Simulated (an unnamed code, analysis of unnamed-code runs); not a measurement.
## The substitutional impurity O_C in SiC (F-43m) at charge +1

Wanted: the geometry of O_C at charge +1 in SiC (F-43m), and the states that it brings. We take a cell of 54 host atoms with 1 C taken out and 1 O put in.

Program: the unnamed code. Level of theory: plane-wave PAW DFT, PBE; relaxation and single points of a defect supercell at fixed charge in a uniform background. Results are calculated unless marked as measured.

## (1) The structure

The cell holds 54 atoms: 27 Si, 26 C and 1 O. Cell: a = 9.290 Å, b = 9.290 Å, c = 9.290 Å, α = 60.0°, β = 60.0°, γ = 60.0°. It derives from SiC (space group F-43m). Nearest the centre at fractional (0.417, 0.417, 0.417): O28 at 0.00 Å, Si27 at 1.90 Å, Si29 at 1.90 Å, Si33 at 1.90 Å, Si45 at 1.90 Å, C16 at 3.10 Å, C24 at 3.10 Å, C12 at 3.10 Å. The cell carries charge +1.

Screening for the image-charge correction: ε∞ = 7.06, ε0 = 10.43, computed on the host (DFPT, PBEsol, on the r2SCAN cell), and a cell off the functional's own equilibrium shifts the ionic part.

The cell's shortest repeat is 9.3 Å.

The total moment is held at 1 μB.

## (2) Relaxing the atoms, PBE

Each atom starts 0.05 Å or so off its site in a random direction: a symmetric start keeps its symmetry, and would miss off-centre moves and Jahn–Teller distortions. Forces are taken at the zone centre alone. The cell holds 1 electron fewer than the neutral one, with a uniform background that keeps it neutral on the whole. The electron count is odd, so at least one spin is unpaired; this run locks the moment at 1 μB.

Contents of qp1_M1.relax_smeared/input.yaml:

```yaml
crystal:
  lattice:
    - [0.0, 6.56908479, 6.56908479]
    - [6.56908479, 0.0, 6.56908479]
    - [6.56908479, 6.56908479, 0.0]
  atoms:
    - { symbol: Si, position: [0.0, 0.0, 0.0] }
    - { symbol: C, position: [0.08333333, 0.08333333, 0.08333333] }
    - { symbol: Si, position: [0.0, 0.0, 0.33333333] }
    - { symbol: C, position: [0.08333333, 0.08333333, 0.41666667] }
    - { symbol: Si, position: [0.0, 0.0, 0.66666667] }
    - { symbol: C, position: [0.08333333, 0.08333333, 0.75] }
    - { symbol: Si, position: [0.0, 0.33333333, 0.0] }
    - { symbol: C, position: [0.08333333, 0.41666667, 0.08333333] }
    - { symbol: Si, position: [0.0, 0.33333333, 0.33333333] }
    - { symbol: C, position: [0.08333333, 0.41666667, 0.41666667] }
    - { symbol: Si, position: [0.0, 0.33333333, 0.66666667] }
    - { symbol: C, position: [0.08333333, 0.41666667, 0.75] }
    - { symbol: Si, position: [0.0, 0.66666667, 0.0] }
    - { symbol: C, position: [0.08333333, 0.75, 0.08333333] }
    - { symbol: Si, position: [0.0, 0.66666667, 0.33333333] }
    - { symbol: C, position: [0.08333333, 0.75, 0.41666667] }
    - { symbol: Si, position: [0.0, 0.66666667, 0.66666667] }
    - { symbol: C, position: [0.08333333, 0.75, 0.75] }
    - { symbol: Si, position: [0.33333333, 0.0, 0.0] }
    - { symbol: C, position: [0.41666667, 0.08333333, 0.08333333] }
    - { symbol: Si, position: [0.33333333, 0.0, 0.33333333] }
    - { symbol: C, position: [0.41666667, 0.08333333, 0.41666667] }
    - { symbol: Si, position: [0.33333333, 0.0, 0.66666667] }
    - { symbol: C, position: [0.41666667, 0.08333333, 0.75] }
    - { symbol: Si, position: [0.33333333, 0.33333333, 0.0] }
    - { symbol: C, position: [0.41666667, 0.41666667, 0.08333333] }
    - { symbol: Si, position: [0.33333333, 0.33333333, 0.33333333] }
    - { symbol: O, position: [0.41666667, 0.41666667, 0.41666667] }
    - { symbol: Si, position: [0.33333333, 0.33333333, 0.66666667] }
    - { symbol: C, position: [0.41666667, 0.41666667, 0.75] }
    - { symbol: Si, position: [0.33333333, 0.66666667, 0.0] }
    - { symbol: C, position: [0.41666667, 0.75, 0.08333333] }
    - { symbol: Si, position: [0.33333333, 0.66666667, 0.33333333] }
    - { symbol: C, position: [0.41666667, 0.75, 0.41666667] }
    - { symbol: Si, position: [0.33333333, 0.66666667, 0.66666667] }
    - { symbol: C, position: [0.41666667, 0.75, 0.75] }
    - { symbol: Si, position: [0.66666667, 0.0, 0.0] }
    - { symbol: C, position: [0.75, 0.08333333, 0.08333333] }
    - { symbol: Si, position: [0.66666667, 0.0, 0.33333333] }
    - { symbol: C, position: [0.75, 0.08333333, 0.41666667] }
    - { symbol: Si, position: [0.66666667, 0.0, 0.66666667] }
    - { symbol: C, position: [0.75, 0.08333333, 0.75] }
    - { symbol: Si, position: [0.66666667, 0.33333333, 0.0] }
    - { symbol: C, position: [0.75, 0.41666667, 0.08333333] }
    - { symbol: Si, position: [0.66666667, 0.33333333, 0.33333333] }
    - { symbol: C, position: [0.75, 0.41666667, 0.41666667] }
    - { symbol: Si, position: [0.66666667, 0.33333333, 0.66666667] }
    - { symbol: C, position: [0.75, 0.41666667, 0.75] }
    - { symbol: Si, position: [0.66666667, 0.66666667, 0.0] }
    - { symbol: C, position: [0.75, 0.75, 0.08333333] }
    - { symbol: Si, position: [0.66666667, 0.66666667, 0.33333333] }
    - { symbol: C, position: [0.75, 0.75, 0.41666667] }
    - { symbol: Si, position: [0.66666667, 0.66666667, 0.66666667] }
    - { symbol: C, position: [0.75, 0.75, 0.75] }
  host:
    repeats: [3, 3, 3]
    atoms:
      - { symbol: Si, position: [0.0, 0.0, 0.0] }
      - { symbol: C, position: [0.25, 0.25, 0.25] }
total_charge: 1
basis:
  ecutwfc: 420
  xc_grid: 2
hamiltonian:
  xc: pbe
  pseudopotentials: { kind: paw, paw: { folder: soft_1 } }
kpoints:
  mp_grid: { grid: [1, 1, 1] }
magnetization:
  spin_polarized: true
  initial_magnetization: 1
  spin_locking: { lock_magnetization: hard }
scf:
  occupations: { method: fermi_dirac, width: 0.01 }
  max_iter: 60
output:
  forces: true
  charged_corrections:
    epsilon: 7.06
    static_epsilon: 10.43
    defect_position: [0.416667, 0.416667, 0.416667]
relax:
  f_tol: 0.01
  max_steps: 80
  random_displacement: { amplitude: 0.05, seed: 6036 }
checkpoint:
  write: "../qp1_M1.relax_smeared.run"
  compress: false
  write_wavefunctions: true
  write_every: 100000
```

Launch:

```
dft run input.yaml --threads 4 --pin off --max-ram 7536MiB --backend cpu --events-out ev --progress --plain --runs-dir out
```

Numbers of over 12 decimals in the logs are rounded to 6 here.

The program printed:

```text
[... repeated set-up lines and file paths are left out, and long positions are rounded to six places ...]
Engine: dft, aarch64-unknown-linux-gnu
Pseudopotentials: kind: paw
Pseudopotential: Si, paw, valence charge 4, recommended cutoff 420 eV (normal), soft_1/Si.paw
Pseudopotential: C, paw, valence charge 4, recommended cutoff 420 eV (normal), soft_1/C.paw
Pseudopotential: O, paw, valence charge 6, recommended cutoff 420 eV (normal), soft_1/O.paw
Functional definition: PBE
  parameter kappa = 0.804
  parameter beta = 0.066725
  exchange = pbe_x(kappa = kappa, mu = beta*pi^2/3)
  correlation = pbe_c(beta = beta)
Crystal: 54 atoms, lattice volume = 566.950 Å³
Basis set: ecut = 420 eV, 11017 PW (Γ), exchange–correlation on 128×128×128 points (8 copies of the dense FFT grid, shifted against one another)
Bands: 163, of which v1, the nominal top of the filled ones, is band 109 counted from 1 (108 counted from 0)
Symmetry: 1 space group operations
k-points: 1
Non-local potential: Si, projectors of the file, l = 0: 2, l = 1: 2, l = 2: 1
Non-local potential: C, projectors of the file, l = 0: 2, l = 1: 2, l = 2: 1
Non-local potential: O, projectors of the file, l = 0: 2, l = 1: 2, l = 2: 1
PAW form: soft (Blöchl's): semilocal exchange-correlation on the pseudo side does not see the compensation charge
PAW one-centre angular grid: Si, 110 points (default); XC on 64 Gauss nodes
PAW one-centre angular grid: C, 110 points (default); XC on 64 Gauss nodes
PAW one-centre angular grid: O, 110 points (default); XC on 64 Gauss nodes
Initial density: superposition of atomic densities (chi_scale 0.1, normalization cell, long waves kept (reshape's long-wave potential 0.47 eV rms))
Starting moments: Σ|m| = 1 μB on 54 of 54 sites
Initial wavefunctions: pseudopotential atomic-orbital guess
Functional: x = pbe(κ = 0.804, μ = 0.219515), c = pbe(β = 0.066725)
SCF iter   1: F=—  HF=-24329.259098 eV  |F-HF|=—  |Δ(HF+E_count)|=         —  Δρ=8.21e-2 (↑8.09e-2 ↓8.21e-2)  dr2=2.18e2  dr2_m=1.34e-2  M=1.000 μB ∫|m|=1.001 μB  β_m=0.30  ethr=3.10e-3  ⟨swp⟩=6.0  Hψ=1490  notcnv=0  defer=52
preconditioner: auto → Resta (q_TF=auto, 2.325 Å⁻¹)  ε∞=4.3  [insulator: Δε(μ)=0.087 eV  Ē_g=12.591 eV  σ=0.010 eV  W_gap=0.97  n_scr=112 (ndim 8)  ℏωp=23.0 eV  f_vac=0.000  D(μ)=2.56/eV (n_scr^D=8)  ε∞_Penn≈4.3]
spin=Collinear: Resta preconditioning applied to the charge; magnetization (m = ρ↑ − ρ↓) channel mixes plain (no charge-response kernel on spin).
SCF iter   2: F=—  HF=-24282.778650 eV  |F-HF|=—  |Δ(HF+E_count)|=    4.65e1  Δρ=4.52e-2 (↑4.39e-2 ↓4.52e-2)  dr2=6.50e1  dr2_m=1.53e-2  M=1.000 μB ∫|m|=1.011 μB  β_m=0.47  ethr=3.10e-3  ⟨swp⟩=3.0  Hψ=710  notcnv=0  defer=94
SCF iter   3: F=—  HF=-24264.063000 eV  |F-HF|=—  |Δ(HF+E_count)|=    1.87e1  Δρ=1.39e-2 (↑1.34e-2 ↓1.39e-2)  dr2=3.71e0  dr2_m=4.59e-3  M=1.000 μB ∫|m|=1.079 μB  β_m=0.55  ethr=3.10e-3  ⟨swp⟩=4.0  Hψ=630  notcnv=0  defer=97
SCF iter   4: F=—  HF=-24263.554151 eV  |F-HF|=—  |Δ(HF+E_count)|=   5.09e-1  Δρ=6.63e-3 (↑6.63e-3 ↓6.37e-3)  dr2=6.45e-1  dr2_m=1.64e-3  M=1.000 μB ∫|m|=1.112 μB  β_m=0.62  ethr=1.71e-3  ⟨swp⟩=3.0  Hψ=693  notcnv=0  defer=98
SCF iter   5: F=—  HF=-24263.521394 eV  |F-HF|=—  |Δ(HF+E_count)|=   3.28e-2  Δρ=1.03e-3 (↑1.03e-3 ↓1.01e-3)  dr2=1.92e-2  dr2_m=1.11e-4  M=1.000 μB ∫|m|=1.124 μB  β_m=0.72  ethr=2.97e-4  ⟨swp⟩=2.5  Hψ=458  notcnv=0  defer=98
SCF iter   6: F=—  HF=-24263.533396 eV  |F-HF|=—  |Δ(HF+E_count)|=   1.20e-2  Δρ=3.56e-4 (↑3.56e-4 ↓3.41e-4)  dr2=1.79e-3  dr2_m=1.19e-5  M=1.000 μB ∫|m|=1.130 μB  β_m=0.85  ethr=8.87e-6  ⟨swp⟩=3.0  Hψ=467  notcnv=0  defer=98
SCF iter   7: F=—  HF=-24263.535858 eV  |F-HF|=—  |Δ(HF+E_count)|=   2.46e-3  Δρ=8.88e-5 (↑8.67e-5 ↓8.88e-5)  dr2=1.61e-4  dr2_m=1.09e-6  M=1.000 μB ∫|m|=1.132 μB  β_m=0.82  ethr=8.24e-7  ⟨swp⟩=2.0  Hψ=552  notcnv=0  defer=98
SCF iter   8: F=—  HF=-24263.535881 eV  |F-HF|=—  |Δ(HF+E_count)|=   2.33e-5  Δρ=2.71e-5 (↑2.71e-5 ↓2.22e-5)  dr2=1.18e-5  dr2_m=2.47e-7  M=1.000 μB ∫|m|=1.133 μB  β_m=0.85  ethr=7.42e-8  ⟨swp⟩=2.0  Hψ=443  notcnv=0  defer=98
SCF iter   9: F=—  HF=-24263.535884 eV  |F-HF|=—  |Δ(HF+E_count)|=   3.04e-6  Δρ=5.27e-6 (↑5.27e-6 ↓4.16e-6)  dr2=4.36e-7  dr2_m=1.88e-8  M=1.000 μB ∫|m|=1.132 μB  β_m=0.91  ethr=1.15e-9  ⟨swp⟩=4.0  Hψ=931  notcnv=0
SCF iter  10: F=-24263.535885 eV  HF=-24263.535885 eV  |F-HF|=1.64e-8  |Δ(HF+E_count)|=   2.32e-7  Δρ=1.45e-6 (↑1.45e-6 ↓1.29e-6)  dr2=4.28e-8  dr2_m=9.37e-10  M=1.000 μB ∫|m|=1.132 μB  ethr=2.01e-10  ⟨swp⟩=3.0  Hψ=749  notcnv=0
SCF 1 converged in 10 iterations: F = -24263.535885 eV  dr2 = 4.28e-8
  greatest PAW one-centre occupation: 0.906 electrons in one spin orbital (limit 2), on the O atom at site 27 (counted from 0), in its partial waves of l = 0
relax step   1: F+E_penalty+E_count = -24263.53588453 eV  Δ(F+E_penalty+E_count) = +0.000e0 eV  max|allowed force component| = 3.511e0 eV/Å  Δτ_max = 0.0000 Å  (10 SCF iters, dr2 threshold 2.50e-6 eV, accepted)
[... the SCF cycles and remarks between the steps are left out from here to the last step ...]
relax step   2: F+E_penalty+E_count = -24265.67188146 eV  Δ(F+E_penalty+E_count) = -2.136e0 eV  max|allowed force component| = 1.645e0 eV/Å  Δτ_max = 0.1025 Å  (7 SCF iters, dr2 threshold 1.00e-4 eV, accepted)
relax step   3: F+E_penalty+E_count = -24266.41576441 eV  Δ(F+E_penalty+E_count) = -7.439e-1 eV  max|allowed force component| = 9.967e-2 eV/Å  Δτ_max = 0.0729 Å  (6 SCF iters, dr2 threshold 1.00e-4 eV, accepted)
relax step   4: F+E_penalty+E_count = -24266.41862644 eV  Δ(F+E_penalty+E_count) = -2.862e-3 eV  max|allowed force component| = 5.965e-3 eV/Å  Δτ_max = 0.0430 Å  (7 SCF iters, dr2 threshold 6.21e-7 eV, accepted)
iter 1 solved again at ethr=3.53e-12 eV; its pass at ethr=3.10e-3 eV (dr2=7.66e-9 eV) is discarded
SCF iter   1: F=—  HF=-24266.418626 eV  |F-HF|=—  |Δ(HF+E_count)|=         —  Δρ=5.79e-7 (↑5.79e-7 ↓5.62e-7)  dr2=7.52e-9  dr2_m=9.73e-11  M=1.000 μB ∫|m|=1.185 μB  β_m=0.30  ethr=3.53e-12  ⟨swp⟩=1.0  Hψ=910  notcnv=0  defer=98
SCF iter   2: F=-24266.418626 eV  HF=-24266.418626 eV  |F-HF|=8.55e-10  |Δ(HF+E_count)|=  3.49e-10  Δρ=3.90e-7 (↑3.90e-7 ↓3.75e-7)  dr2=3.21e-9  dr2_m=6.05e-11  M=1.000 μB ∫|m|=1.185 μB  ethr=3.47e-12  ⟨swp⟩=2.5  Hψ=552  notcnv=0
SCF 5 converged in 2 iterations: F = -24266.418626 eV  dr2 = 3.21e-9
relax step   5: F+E_penalty+E_count = -24266.41862644 eV  Δ(F+E_penalty+E_count) = -1.961e-9 eV  max|allowed force component| = 5.954e-3 eV/Å  Δτ_max = 0.0000 Å  (2 SCF iters, accepted)
NSCF: frozen V_eff on 1 k-points
the band table was solved once a step of the walk had ended and its energy, with any forces and stress, was formed, with the checks that follow a solve (1656 applications of the Hamiltonian). They found nothing against the state; [...]
SCF converged after 2 iterations
Magnetization: 1.0000 μB (109.0000 up, 108.0000 down)
Absolute magnetization: 1.1872 μB (∫|ρ↑−ρ↓|, with the PAW one-centre terms)
Spin contamination: 0.0019 ħ² per cell (⟨S²⟩ above its minimum at these occupations)
Per-site moments (μB) at R_I (Å): [(0.00131508, 0.781552), (0.000852684, 0.780157), (0.00780789, 0.780157), [... 51 left out ...]
Free energy (F): -24266.418626 eV
Harris-Foulkes:  -24266.418626 eV  (|F-HF|=8.55e-10)
Internal energy: -24266.418626 eV  (E = F + TS)
E sigma→0 (E₀):  -24266.418626 eV
Fermi energy:    10.800787 (↑ 11.261117, ↓ 10.164959) eV
--- Per-component energies (eV) ---
  E_band       = 753.424065
  E_kinetic    = 3689.879897
  E_local      = -2936.020949  (includes V_loc(G=0)·N_el)
  E_nonlocal   = 1226.153299
  E_hartree    = 1005.119195
  E_xc         = -2859.308363
  E_vxc        = -2945.045681  (∫ρ·V_xc dr)
  E_paw        = -16579.012367  (= ΣΔE_a)
  E_vpaw       = -291.783183  (= ΣTr[D̂ρ^β])
  E_aug_tail   = 0.002110  (compensation charges beyond the density's cutoff)
  E_ewald      = -7813.231448
  E_smearing   = -0.000000  (= −TS)
  E_closure    = 0.000000  (closes the sum)
  E_deformation_potential = 17.755666  (in the stress; not in F)
  Σ components = -24266.418626   (vs F -24266.418626, Δ=0.00e0)
--- Forces (eV/Å), atoms counted from 1 ---
  atom   1  Si    -0.00073513     0.00158690     0.00197278
  atom   2  C      0.00098632    -0.00041208     0.00098754
  [... 9 atoms left out ...]
  atom  12  C     -0.00004359     0.00159744     0.00107333
  [... 3 atoms left out ...]
  atom  16  C     -0.00094222    -0.00156335     0.00192955
  [... 7 atoms left out ...]
  atom  24  C     -0.00071654     0.00024679    -0.00037632
  [... 2 atoms left out ...]
  atom  27  Si    -0.00237833    -0.00179495    -0.00440920
  atom  28  O     -0.00436994    -0.00595498    -0.00212542
  atom  29  Si     0.00499814     0.00257840    -0.00262765
  atom  30  C      0.00044026     0.00101456    -0.00024354
  [... 1 atom left out ...]
  atom  32  C      0.00067915     0.00164734    -0.00032156
  atom  33  Si     0.00541033    -0.00217676     0.00388398
  [... 11 atoms left out ...]
  atom  45  Si    -0.00209605     0.00446960     0.00373579
  [... 9 atoms left out ...]
  max |Σ_I F_I| component: 2.70e-5 eV/Å
--- Charged-cell corrections in eV (Makov–Payne, q = +1.000 e, ε = 10.430) ---
  F (periodic)     = -24266.418626  (uncorrected; the corrections below are reported, never added to it)
  E_corr1          = +0.240896  (monopole, q²α_M/2εL)
  F Makov-Payne    = -24266.177731  (F + E_corr1; no measured alignment; for a localised charge, not one spread in a band: unchecked)
  no potential alignment in this run, which stands beside a crystal: run the host's input off dft write-host-input, and read the two finished runs by dft place-levels (neither reads a slab, a wire or a sheet, whose cell leaves a vacuum)
--- Band table (eV) ---
  k-point 0 ↑: bands = ["-10.7875", "-5.7934", "-3.9552", "-3.9527", [... 155 left out ...] "17.0190", "17.2911", "17.2927", "17.3003"]
  k-point 0 ↓: bands = ["-10.6724", "-5.7746", "-3.9232", "-3.9214", [... 155 left out ...] "17.1069", "17.4227", "17.4243", "17.4317"]
--- Relaxed structure (5 steps of the walk, 5 accepted, 0 SCFs on fresh bases) ---
  F+E_penalty+E_count = -24266.41862644 eV   max|allowed force component| = 5.954e-3 eV/Å
  atoms:
    - { symbol: Si, position: [-0.000885, 0.000384, -9.254556276086593e-5] }
    - { symbol: C, position: [0.082530, 0.083771, 0.083324] }
    [... 9 atoms left out ...]
    - { symbol: C, position: [0.083354, 0.417427, 0.749179] }
    [... 3 atoms left out ...]
    - { symbol: C, position: [0.083363, 0.749596, 0.416997] }
    [... 7 atoms left out ...]
    - { symbol: C, position: [0.416190, 0.084595, 0.749176] }
    [... 2 atoms left out ...]
    - { symbol: Si, position: [0.327170, 0.328373, 0.327976] }
    - { symbol: O, position: [0.416527, 0.417535, 0.417532] }
    - { symbol: Si, position: [0.327587, 0.328795, 0.682426] }
    - { symbol: C, position: [0.416214, 0.417465, 0.749273] }
    [... 1 atom left out ...]
    - { symbol: C, position: [0.416186, 0.749620, 0.084137] }
    - { symbol: Si, position: [0.327544, 0.682996, 0.328327] }
    [... 11 atoms left out ...]
    - { symbol: Si, position: [0.681734, 0.328736, 0.328374] }
    [... 9 atoms left out ...]
```

It took 24 s on 4 threads of Arm Neoverse V1, shared host; peak memory 0.89 GiB; 92 s of CPU time.

Step by step:

| step | energy less that of the first step (eV) | largest force component (eV/Å) |
| --- | --- | --- |
| 1 | 0.0000 | 3.5109 |
| 2 | -2.1360 | 1.6450 |
| 3 | -2.8799 | 0.0997 |
| 4 | -2.8827 | 0.0060 |
| 5 | -2.8827 | 0.0060 |

The atoms that moved most (Å, from the sites as typed, ahead of the random displacement, the mean shift of all atoms taken out):

```csv
atom,dx,dy,dz,length
Si27,-0.073,-0.073,-0.073,0.126
Si33,0.069,-0.068,0.069,0.119
Si45,-0.068,0.069,0.069,0.119
Si29,0.069,0.069,-0.067,0.118
O28,0.006,0.008,0.005,0.011
Si21,-0.001,-0.011,0.000,0.011
Si9,-0.011,0.000,0.000,0.011
Si25,0.000,-0.001,-0.011,0.011
```

The largest force component ends at 0.0060 eV/Å, within the tolerance of 0.01 eV/Å. The energy fell by 2.88 eV, counted from the randomly displaced start.

Neighbours of O28 at the end:

```
atom  distance (Å)
Si29         2.009
Si45         2.012
Si33         2.014
Si27         2.033
 C30         3.080
 C46         3.081
 C34         3.082
 C24         3.087
 C12         3.088
 C40         3.089
 C44         3.090
 C16         3.090
 C32         3.091
 C22         3.099
 C10         3.100
 C26         3.101
```

[end of part 1 of 2]

[Logs are printed without paths, hosts, clocks, repeated set-up lines and the standing remarks that a program may print on its own settings, such as how far it seeks lower states.]

[Hosts, paths, dates, database ids (printed as entryN), source tags and the programs' standing remarks are cut or masked in the printed files.]

[A defect's name tells the site on which it was built; relaxed atoms can leave that site.]

[For some hosts the program warned that the k-mesh of the response run may be too coarse for force constants and the static dielectric constant; such warnings are not shown here.]
